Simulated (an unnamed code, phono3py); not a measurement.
```
! title: NaCl (Fm-3m): lattice thermal conductivity
! method: DFT PBEsol, scalar-relativistic, plane waves, PAW
! program: unnamed code
! settings of one run: cutoff 420 eV, 6×6×6 k-mesh, fixed occupations, third order supercell 3×3×3, pair cutoff 5.001 Å, distances inside cutoff 3, atoms in the supercell 54, q-mesh of the transport sums 19×19×19, isotopes natural, dipole term asked on, 6×6×6 q-mesh
! cost: 4 runs, 31 min in all on 4 threads of Arm Neoverse V1, shared host (the runs of this entry)
! notes: The database entry behind the starting cell differs from later determinations by our own check (an axis about 0.4 % short against later determinations). The program’s warnings: rigid motions undeclared. A measured thermal conductivity near room temperature is 7.1 W/m/K (arXiv:1611.05714); the calculated 8.94 W/m/K differs by +26 %. Four-phonon, defect and boundary scattering, which are left out, would lower the calculated value; thermal expansion is left out too. The conductivities include the coherence part between close branches; the shares for grains, isotopes, branches and paths are of the relaxation-time populations alone. [rest of the remark cut]
! highest frequency: 254.9 cm⁻¹
! Debye temperature from the second moment: 276 K
! κ at 300 K (relaxation time): 7.572 W/m/K
! κ at 300 K (full solution): 8.935 W/m/K
! mean free path at half of κ: 13.1 nm
! share of κ above the three lowest branches: 0.114
CELL_PARAMETERS angstrom
0.00000 2.80095 2.80095
2.80095 0.00000 2.80095
2.80095 2.80095 0.00000
ATOMIC_POSITIONS crystal
Na 0.00000 0.00000 0.00000
Cl 0.50000 0.50000 0.50000
```

[Logs are printed without paths, hosts, clocks, repeated set-up lines and the standing remarks that a program may print on its own settings, such as how far it seeks lower states.]

[Hosts, paths, dates, database ids (printed as entryN), source tags and the programs' standing remarks are cut or masked in the printed files.]

[A step with changed settings may run another functional than the one named; its input shows which.]
